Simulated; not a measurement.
# What CeAg (Pm-3m) distorts into, part 2 of 3

Which phase does CeAg (Pm-3m) fall into along its unstable mode, and how much energy does it gain?

DFT PBEsol, scalar-relativistic, plane waves, PAW.

So far, highest frequency on the path or at a solved wavevector (cm⁻¹): step 2 (the dispersion) 117. Also lowest frequency on the path (cm⁻¹): step 2 -51.1.

In doubt: a part-filled 4f shell, where there is one, can sit in one of many states (steps 3, 4, 6), so energies may not be the lowest and differences between runs may mislead; derivatives with an open 4f shell can jump between states (steps 3, 4, 6), which bears on forces and vibrations.

## (3) The mode frozen in, largest atomic shift 0 Å

The mode followed lies at q = (0, -0.5, -0.5) with frequency 51.1i cm⁻¹ and is 2-fold degenerate, the softest among the wavevectors solved. At small amplitude the distorted cell has space group no. 51 by a symmetry search on the positions. The undistorted cell that holds it gives the zero of energy on the same k mesh.

System of this step: CeAg. Symmetry: Pm-3m, No. 221, cubic system. Conventional cell: a = 3.653 Å, b = 3.653 Å, c = 3.653 Å, α = 90.00°, β = 90.00°, γ = 90.00°. Nearest to Ce lie 8 Ag at 3.16 Å. Ag has 8 Ce at 3.16 Å nearest. Farther neighbours are not listed.

input.yaml

```yaml
crystal:
  lattice:
    - [-3.6533761017, 0.0, 0.0]
    - [0.0, -3.6533761017, -3.6533761017]
    - [0.0, -3.6533761017, 3.6533761017]
  atoms:
    - { symbol: Ce, position: [0.5, 0.0, 0.5], spin: 0.93 }
    - { symbol: Ce, position: [0.5, 0.5, 0.0], spin: 0.93 }
    - { symbol: Ag, position: [0.0, 1.0, 0.0] }
    - { symbol: Ag, position: [0.0, 0.5, 0.5] }
kpoints:
  mp_grid: { grid: [12, 8, 8] }
hamiltonian:
  xc: pbesol
scf:
  occupations: { method: gaussian, width: 0.15 }
output:
  forces: true
  stress: true
  eigenvalues: true
  populations: true
magnetization:
  spin_polarized: true
```

Started as:

```bash
$ dft run input.yaml --threads 8 --pin off --max-ram 14336MiB --backend cpu --events-out ev --progress --plain --runs-dir out
```

Numbers of over 12 decimals in the logs are rounded to 6 here.

Output:

```text
[...]
Crystal: 4 atoms, lattice volume = 97.524 Å³
Basis set: ecut = 420 eV, 1901 PW (Γ), exchange–correlation on 50×72×72 points (8 copies of the dense FFT grid, shifted against one another)
Bands: 50, of which v1, the nominal top of the filled ones, is band 31 counted from 1 (30 counted from 0)
Symmetry: 32 space group operations
[...]
k-point 104 ↓: bands = [... 27 lower, 12.3297, 15.2249, 15.2249, 15.2253, 15.2253, 15.5505, 15.5505, 15.6584, ... 15 higher]
--- Löwdin populations: 4 sites ---
  site symbol       q [e]    m [muB]
     0     Ce     12.3420     1.0051
     1     Ce     12.3420     1.0051
     2     Ag     18.5358    -0.0049
     3     Ag     18.5358    -0.0049
  spilling = 0.003939 (of n_electrons = 62.000000)
[key lines of the parts left out:]
SCF converged after 16 iterations
Magnetization: 2.0197 μB (32.0099 up, 29.9901 down)
Free energy (F): -28014.118863 eV
Fermi energy:    14.933963 eV
P = ⅓ Tr σ = -0.0172 GPa (-0.172 kbar)
```

Elapsed: 15 s, on 8 threads of Arm Neoverse V2, shared host; peak memory 1.1 GiB.

Numbers from this step:

| Quantity | Value |
| --- | --- |
| magnetization | 2.020 μB |
| absolute magnetization | 2.032 μB |
| site moments | 0.8423, 0.8423, 0.01556, 0.01556 μB |
| pressure | -0.01718 GPa |
| energy from the undistorted cell | 0 meV/atom |

The cell carries a net spin moment of 2.02 μB and an absolute one of 2.03 μB.

## (4) The mode frozen in, largest atomic shift 0.45 Å

The atoms are moved along the unstable eigenvector, the largest shift by 0.45 Å, with the cell fixed.

input.yaml, the sections that differ from step 3:

```yaml
crystal:
  lattice:
    - [-3.6533761017, 0.0, 0.0]
    - [0.0, -3.6533761017, -3.6533761017]
    - [0.0, -3.6533761017, 3.6533761017]
  atoms:
    - { symbol: Ce, position: [0.5, -0.0689891136, 0.5], spin: 0.93 }
    - { symbol: Ce, position: [0.5, 0.5689891136, 0.0], spin: 0.93 }
    - { symbol: Ag, position: [0.0, 1.0870969872, 0.0] }
    - { symbol: Ag, position: [0.0, 0.4129030128, 0.5] }
# kpoints, hamiltonian, scf, output, magnetization: as in step 3
```

Output:

```text
[...]
Crystal: 4 atoms, lattice volume = 97.524 Å³
Basis set: ecut = 420 eV, 1901 PW (Γ), exchange–correlation on 50×72×72 points (8 copies of the dense FFT grid, shifted against one another)
Bands: 50, of which v1, the nominal top of the filled ones, is band 31 counted from 1 (30 counted from 0)
Symmetry: 8 space group operations
[...]
k-point 174 ↓: bands = [... 27 lower, 12.2026, 14.6889, 14.6889, 15.0667, 15.0667, 15.4167, 15.4167, 15.4394, ... 15 higher]
--- Löwdin populations: 4 sites ---
  site symbol       q [e]    m [muB]
     0     Ce     12.3379     0.7692
     1     Ce     12.3379     0.7692
     2     Ag     18.5290    -0.0056
     3     Ag     18.5290    -0.0056
  spilling = 0.004293 (of n_electrons = 62.000000)
[key lines of the parts left out:]
SCF converged after 14 iterations
Magnetization: 1.5333 μB (31.7666 up, 30.2334 down)
Free energy (F): -28014.268284 eV
Fermi energy:    14.797090 eV
P = ⅓ Tr σ = -3.5140 GPa (-35.140 kbar)
```

Run time: 22 s. Hardware: 8 threads; peak memory 1.4 GiB.

Numbers from this step:

| Quantity | Value |
| --- | --- |
| magnetization | 1.533 μB |
| absolute magnetization | 1.550 μB |
| site moments | 0.6867, 0.6867, 0.003826, 0.003826 μB |
| pressure | -3.514 GPa |
| energy from the undistorted cell | -42.05 meV/atom |

The energy, extrapolated to zero smearing, is -42.05 meV/atom against the undistorted cell.

The run ends at a pressure of -3.51 GPa, with forces up to 0.16 eV/Å.

## (5) Energy along the mode, all amplitudes (two of the runs are shown above)

An imaginary frequency means negative curvature, so the energy should fall and then rise again as anharmonic terms take over.

Numbers from this step:

```yaml
depth_at_the_lowest_point_sampled: 42.05 meV/atom
largest_atomic_shift_at_that_point: 0.45 Å
```

The energy from the parent by largest atomic shift:

| largest atomic shift (Å) | energy from the parent (meV/atom) |
| --- | --- |
| 0.000 | 0 |
| 0.040 | -0.827 |
| 0.080 | -3.24 |
| 0.140 | -9.40 |
| 0.220 | -20.7 |
| 0.320 | -35.6 |
| 0.450 | -42.0 |
| 0.600 | -10.2 |

Displacement at unit largest shift by atom:

| atom | x (Å) | y (Å) | z (Å) | size |
| --- | --- | --- | --- | --- |
| Ce1 | 0.000 | 0.560 | 0.560 | 0.792 |
| Ce2 | 0.000 | -0.560 | -0.560 | 0.792 |
| Ag3 | 0.000 | -0.707 | -0.707 | 1.000 |
| Ag4 | 0.000 | 0.707 | 0.707 | 1.000 |

The lowest of the steps tried is at 0.45 Å, 42.0 meV/atom below the parent; the bottom of the well need not coincide with a step.

## (6) Relaxation from the frozen mode

Starting from the lowest point found, all atoms and the cell are let go, so that strain and other modes of the same symmetry can join in.

Edit input.yaml of step 4 so:

```diff
@@ -23 +23,6 @@
   spin_polarized: true
+relax:
+  adjacent_minimum: "off"
+  f_tol: 0.002
+  max_steps: 120
+  cell: { stress_tol: 0.03 }
```

Output:

```text
[...]
Crystal: 4 atoms, lattice volume = 97.524 Å³
Basis set: ecut = 420 eV, 1901 PW (Γ), exchange–correlation on 50×72×72 points (8 copies of the dense FFT grid, shifted against one another)
Bands: 50, of which v1, the nominal top of the filled ones, is band 31 counted from 1 (30 counted from 0)
Symmetry: 8 space group operations
[...]
k-points: 175 of 768
[...]
Starting moments: Σ|m| = 1.86 μB on 2 of 4 sites
[...]
SCF iter   1: F=—  HF=-28021.688757 eV  |F-HF|=—  |Δ(HF+E_count)|=         —  Δρ=1.07e-1 (↑1.07e-1 ↓1.03e-1)  dr2=4.09e1  dr2_m=8.64e-1  M=0.478 μB ∫|m|=0.506 μB  β_m=0.30  ethr=3.10e-3  ⟨swp⟩=3.9  Hψ=63390  notcnv=0
[...]
SCF iter  14: F=-28014.268284 eV  HF=-28014.268284 eV  |F-HF|=7.75e-9  |Δ(HF+E_count)|=   1.47e-9  Δρ=2.56e-6 (↑2.56e-6 ↓4.29e-7)  dr2=8.28e-9  dr2_m=1.29e-9  M=1.533 μB ∫|m|=1.548 μB  ethr=3.67e-11  ⟨swp⟩=2.0  Hψ=44957  notcnv=0
SCF 1 converged in 14 iterations: F = -28014.268284 eV  dr2 = 8.28e-9
[...]
relax step   1: F+E_penalty+E_count = -28014.26828359 eV  Δ(F+E_penalty+E_count) = +0.000e0 eV  max|allowed force component| = 1.166e-1 eV/Å  Δτ_max = 0.0000 Å  P = -3.514 GPa  Ω = 97.524 Å³  (14 SCF iters, dr2 threshold 1.00e-7 eV, accepted)
Crystal: 4 atoms, lattice volume = 91.109 Å³
Basis set: ecut = 420 eV, 1787 PW (Γ), exchange–correlation on 50×72×72 points (8 copies of the dense FFT grid, shifted against one another)
[...]
SCF iter  12: F=-28014.435076 eV  HF=-28014.435076 eV  |F-HF|=9.90e-10  |Δ(HF+E_count)|=   4.09e-9  Δρ=7.25e-7 (↑7.25e-7 ↓3.87e-7)  dr2=1.06e-9  dr2_m=2.68e-11  M=1.027 μB ∫|m|=1.044 μB  ethr=1.56e-11  ⟨swp⟩=2.0  Hψ=49557  notcnv=0
SCF 2 converged in 12 iterations: F = -28014.435076 eV  dr2 = 1.06e-9
relax step   2: F+E_penalty+E_count = -28014.43507641 eV  Δ(F+E_penalty+E_count) = -1.668e-1 eV  max|allowed force component| = 2.013e-1 eV/Å  Δτ_max = 0.0405 Å  P = +0.054 GPa  Ω = 91.109 Å³  energy of the carried Pulay correction = +1.075e-3 eV  (12 SCF iters, dr2 threshold 4.00e-7 eV, accepted)
Crystal: 4 atoms, lattice volume = 87.182 Å³
Basis set: ecut = 420 eV, 1701 PW (Γ), exchange–correlation on 50×72×72 points (8 copies of the dense FFT grid, shifted against one another)
SCF iter   1: F=—  HF=-28014.927818 eV  |F-HF|=—  |Δ(HF+E_count)|=         —  Δρ=1.76e-2 (↑1.76e-2 ↓1.71e-2)  dr2=2.04e0  dr2_m=1.00e-1  M=0.778 μB ∫|m|=0.803 μB  β_m=0.30  ethr=3.10e-3  ⟨swp⟩=7.9  Hψ=79892  notcnv=0
[...]
SCF iter  12: F=-28014.533988 eV  HF=-28014.533988 eV  |F-HF|=1.04e-8  |Δ(HF+E_count)|=   1.57e-8  Δρ=2.18e-6 (↑2.18e-6 ↓1.25e-6)  dr2=1.24e-8  dr2_m=2.08e-10  M=0.626 μB ∫|m|=0.638 μB  ethr=8.23e-11  ⟨swp⟩=11.1  Hψ=91870  notcnv=0
SCF 3 converged in 12 iterations: F = -28014.533988 eV  dr2 = 1.24e-8
relax step   3: F+E_penalty+E_count = -28014.53398761 eV  Δ(F+E_penalty+E_count) = -9.891e-2 eV  max|allowed force component| = 1.483e-1 eV/Å  Δτ_max = 0.1091 Å  P = +1.884 GPa  Ω = 87.182 Å³  energy of the carried Pulay correction = +1.769e-3 eV  (12 SCF iters, dr2 threshold 4.00e-7 eV, accepted)
[... from here on, the SCF cycles and remarks between the steps are left out ...]
relax step   4: F+E_penalty+E_count = -28014.56297286 eV  Δ(F+E_penalty+E_count) = -2.899e-2 eV  max|allowed force component| = 6.028e-2 eV/Å  Δτ_max = 0.0232 Å  P = +0.326 GPa  Ω = 88.854 Å³  energy of the carried Pulay correction = +1.470e-3 eV  (12 SCF iters, dr2 threshold 4.00e-7 eV, accepted)
relax step   5: F+E_penalty+E_count = -28014.56583665 eV  Δ(F+E_penalty+E_count) = -2.864e-3 eV  max|allowed force component| = 1.560e-2 eV/Å  Δτ_max = 0.0172 Å  P = -0.267 GPa  Ω = 89.252 Å³  energy of the carried Pulay correction = +1.399e-3 eV  (10 SCF iters, dr2 threshold 4.00e-7 eV, accepted)
relax step   6: F+E_penalty+E_count = -28014.56859310 eV  Δ(F+E_penalty+E_count) = -2.756e-3 eV  max|allowed force component| = 2.186e-2 eV/Å  Δτ_max = 0.0064 Å  P = -0.261 GPa  Ω = 88.995 Å³  energy of the carried Pulay correction = +1.445e-3 eV  (9 SCF iters, dr2 threshold 4.00e-7 eV, accepted)
relax step   7: F+E_penalty+E_count = -28014.57173740 eV  Δ(F+E_penalty+E_count) = -3.144e-3 eV  max|allowed force component| = 2.112e-2 eV/Å  Δτ_max = 0.0081 Å  P = -0.294 GPa  Ω = 88.751 Å³  energy of the carried Pulay correction = +1.488e-3 eV  (8 SCF iters, dr2 threshold 4.00e-7 eV, accepted)
relax step   8: F+E_penalty+E_count = -28014.59058960 eV  Δ(F+E_penalty+E_count) = -1.885e-2 eV  max|allowed force component| = 2.659e-2 eV/Å  Δτ_max = 0.0348 Å  P = -0.321 GPa  Ω = 87.203 Å³  energy of the carried Pulay correction = +1.765e-3 eV  (12 SCF iters, dr2 threshold 4.00e-7 eV, accepted)
relax step   9: F+E_penalty+E_count = -28014.59698786 eV  Δ(F+E_penalty+E_count) = -6.398e-3 eV  max|allowed force component| = 1.309e-2 eV/Å  Δτ_max = 0.0208 Å  P = -0.399 GPa  Ω = 86.599 Å³  energy of the carried Pulay correction = +1.875e-3 eV  (12 SCF iters, dr2 threshold 4.00e-7 eV, accepted)
relax step  10: F+E_penalty+E_count = -28014.60455463 eV  Δ(F+E_penalty+E_count) = -7.567e-3 eV  max|allowed force component| = 3.154e-2 eV/Å  Δτ_max = 0.0477 Å  P = -0.288 GPa  Ω = 84.469 Å³  energy of the carried Pulay correction = +2.267e-3 eV  (13 SCF iters, dr2 threshold 4.00e-7 eV, accepted)
relax step  11: F+E_penalty+E_count = -28014.60654261 eV  Δ(F+E_penalty+E_count) = -1.988e-3 eV  max|allowed force component| = 6.919e-3 eV/Å  Δτ_max = 0.0157 Å  P = -0.010 GPa  Ω = 84.697 Å³  energy of the carried Pulay correction = +2.224e-3 eV  (13 SCF iters, dr2 threshold 4.00e-7 eV, accepted)
relax step  12: F+E_penalty+E_count = -28014.60657312 eV  Δ(F+E_penalty+E_count) = -3.052e-5 eV  max|allowed force component| = 3.972e-3 eV/Å  Δτ_max = 0.0027 Å  P = -0.018 GPa  Ω = 84.753 Å³  energy of the carried Pulay correction = +2.214e-3 eV  (11 SCF iters, dr2 threshold 4.29e-9 eV, accepted)
relax step  13: F+E_penalty+E_count = -28014.60658160 eV  Δ(F+E_penalty+E_count) = -8.477e-6 eV  max|allowed force component| = 5.991e-4 eV/Å  Δτ_max = 0.0007 Å  P = -0.003 GPa  Ω = 84.744 Å³  energy of the carried Pulay correction = +2.216e-3 eV  (7 SCF iters, dr2 threshold 2.27e-9 eV, accepted)
relax step  14: F+E_penalty+E_count = -28014.60584879 eV  Δ(F+E_penalty+E_count) = +7.328e-4 eV  max|allowed force component| = 6.373e-4 eV/Å  Δτ_max = 0.0000 Å  P = +0.011 GPa  Ω = 84.744 Å³  stress off target by 6.19e-2 GPa  SCF on the basis re-selected at this cell (its energy is not comparable with the rows above)  (11 SCF iters)
relax step  15: F+E_penalty+E_count = -28014.60588328 eV  Δ(F+E_penalty+E_count) = -3.449e-5 eV  max|allowed force component| = 1.665e-3 eV/Å  Δτ_max = 0.0012 Å  P = -0.005 GPa  Ω = 84.708 Å³  energy of the carried Pulay correction = +5.833e-6 eV  (11 SCF iters, dr2 threshold 9.57e-9 eV, accepted)
[...]
SCF iter   5: F=-28014.605874 eV  HF=-28014.605874 eV  |F-HF|=1.09e-11  |Δ(HF+E_count)|=  1.09e-11  Δρ=8.36e-8 (↑8.36e-8 ↓2.53e-8)  dr2=1.01e-11  dr2_m=7.76e-13  M=0.638 μB ∫|m|=0.640 μB  ethr=1.00e-12  ⟨swp⟩=5.0  Hψ=69729  notcnv=0
SCF 16 converged in 5 iterations: F = -28014.605874 eV  dr2 = 1.01e-11
relax step  16: F+E_penalty+E_count = -28014.60587419 eV  Δ(F+E_penalty+E_count) = +9.086e-6 eV  max|allowed force component| = 1.668e-3 eV/Å  Δτ_max = 0.0000 Å  P = -0.005 GPa  Ω = 84.708 Å³  stress off target by 1.57e-2 GPa  SCF on the basis re-selected at this cell (its energy is not comparable with the rows above)  (5 SCF iters)
[...]
SCF converged after 5 iterations
Magnetization: 0.6378 μB (31.3189 up, 30.6811 down)
Absolute magnetization: 0.6406 μB (∫|ρ↑−ρ↓|, with the PAW one-centre terms)
[...]
Per-site moments (μB) at R_I (Å): [(0.263183, 1.204338), (0.263183, 1.204338), (0.00516055, 1.175322), (0.00516055, 1.175322)]
Free energy (F): -28014.605874 eV
[...]
Internal energy: -28014.501616 eV  (E = F + TS)
E sigma→0 (E₀):  -28014.553745 eV
Entropy (-TS):   -0.104258 eV (-26.065 meV/atom)
Fermi energy:    17.205509 eV
[...]
--- Forces (eV/Å), atoms counted from 1 ---
  atom   1  Ce     0.00000000     0.00166760     0.00166760
  atom   2  Ce     0.00000000    -0.00166760    -0.00166760
  atom   3  Ag     0.00000000    -0.00042911    -0.00042911
  atom   4  Ag     0.00000000     0.00042911     0.00042911
  max |Σ_I F_I| component: 0.00e0 eV/Å
--- Stress (GPa, compression-positive) ---
       -0.002923      -0.000000       0.000000
       -0.000000      -0.005798      -0.009939
        0.000000      -0.009939      -0.005798
  P = ⅓ Tr σ = -0.0048 GPa (-0.048 kbar)
--- Band table (eV; the first three rows and the last of 350) ---
  k-point 0 ↑: bands = [... 27 lower, 14.6955, 16.0760, 16.4134, 17.3743, 17.4042, 17.4345, 17.4506, 17.5240, ... 15 higher]
  k-point 1 ↑: bands = [... 27 lower, 14.6347, 16.1263, 16.5426, 17.3452, 17.3761, 17.4335, 17.4716, 17.5768, ... 15 higher]
  k-point 2 ↑: bands = [... 27 lower, 14.5509, 16.2680, 16.6409, 17.2006, 17.3343, 17.4414, 17.5277, 17.6792, ... 15 higher]
  k-point 174 ↓: bands = [... 27 lower, 14.9909, 16.9481, 16.9481, 17.2207, 17.2207, 17.6437, 17.6437, 17.8463, ... 15 higher]
--- Relaxed structure (14 steps of the walk, 14 accepted, 2 SCFs on fresh bases) ---
  F+E_penalty+E_count = -28014.60587419 eV   max|allowed force component| = 1.668e-3 eV/Å   (the final SCF, on the basis selected at the relaxed cell)
  cell:  # Å, volume = 84.7081 Å³
    - [-3.092010, 0, 0]
    - [0, -4.033577, -4.033577]
    - [0, -3.395970, 3.395970]
  atoms:
    - { symbol: Ce, position: [0.5, -0.104439, 0.500000] }
    - { symbol: Ce, position: [0.5, 0.604439, 0.0] }
    - { symbol: Ag, position: [0, 1.115574, 0.0] }
    - { symbol: Ag, position: [0, 0.384426, 0.5] }
--- Löwdin populations: 4 sites ---
  site symbol       q [e]    m [muB]
     0     Ce     12.4111     0.3156
     1     Ce     12.4111     0.3156
     2     Ag     18.4591     0.0004
     3     Ag     18.4591     0.0004
  spilling = 0.004186 (of n_electrons = 62.000000)
```

It took 4.3 min on 8 threads; peak memory 1.5 GiB.

The steps of the relaxation:

| step | energy less that of the first step (eV) | largest force component (eV/Å) | pressure (GPa) | volume (Å³) |
| --- | --- | --- | --- | --- |
| 1 | 0.0000 | 0.1166 | -3.51 | 97.52 |
| 2 | -0.1668 | 0.2013 | 0.05 | 91.11 |
| 3 | -0.2657 | 0.1483 | 1.88 | 87.18 |
| 4 | -0.2947 | 0.0603 | 0.33 | 88.85 |
| 5 | -0.2976 | 0.0156 | -0.27 | 89.25 |
| 6 | -0.3003 | 0.0219 | -0.26 | 89.00 |
| 7 | -0.3035 | 0.0211 | -0.29 | 88.75 |
| 8 | -0.3223 | 0.0266 | -0.32 | 87.20 |
| 9 | -0.3287 | 0.0131 | -0.40 | 86.60 |
| 10 | -0.3363 | 0.0315 | -0.29 | 84.47 |
| 11 | -0.3383 | 0.0069 | -0.01 | 84.70 |
| 12 | -0.3383 | 0.0040 | -0.02 | 84.75 |
| 13 | -0.3383 | 0.0006 | 0.00 | 84.74 |
| 14* | -0.3376 | 0.0006 | 0.01 | 84.74 |
| 15 | -0.3376 | 0.0017 | 0.00 | 84.71 |
| 16* | -0.3376 | 0.0017 | 0.00 | 84.71 |

Relaxation steps marked * repeat the geometry before them on a plane-wave basis chosen anew for their cell, so energy and pressure can jump there.

The run keeps the 8 symmetry operations that it works with, so distortions that break them were not tested.

| cell as run | before | after | change |
| --- | --- | --- | --- |
| a (Å) | 3.653 | 3.092 | -15.4 % |
| b (Å) | 5.167 | 5.704 | +10.4 % |
| c (Å) | 5.167 | 4.803 | -7.0 % |
| volume (Å³/atom) | 24.38 | 21.18 | -13.1 % |

The atoms that moved most (Å, as changes of fractional coordinates times the final cell):

| atom | dx | dy | dz | length |
| --- | --- | --- | --- | --- |
| Ce2 | 0.000 | -0.143 | -0.143 | 0.202 |
| Ce1 | 0.000 | 0.143 | 0.143 | 0.202 |
| Ag4 | 0.000 | 0.115 | 0.115 | 0.162 |
| Ag3 | 0.000 | -0.115 | -0.115 | 0.162 |

This step gave:

```yaml
magnetization: 0.6378 μB
absolute_magnetization: 0.6406 μB
site_moments: 0.2632, 0.2632, 0.005161, 0.005161 μB
pressure: -0.004840 GPa
volume_per_atom: 21.18 Å³
```

The distorted start has space group Pmma; the relaxation ends in Pmma.

(Part 2 of 3 ends here.)

[Logs are printed without paths, hosts, clocks, repeated set-up lines and the standing remarks that a program may print on its own settings, such as how far it seeks lower states.]

[Hosts, paths, dates, database ids (printed as entryN), source tags and the programs' standing remarks are cut or masked in the printed files.]
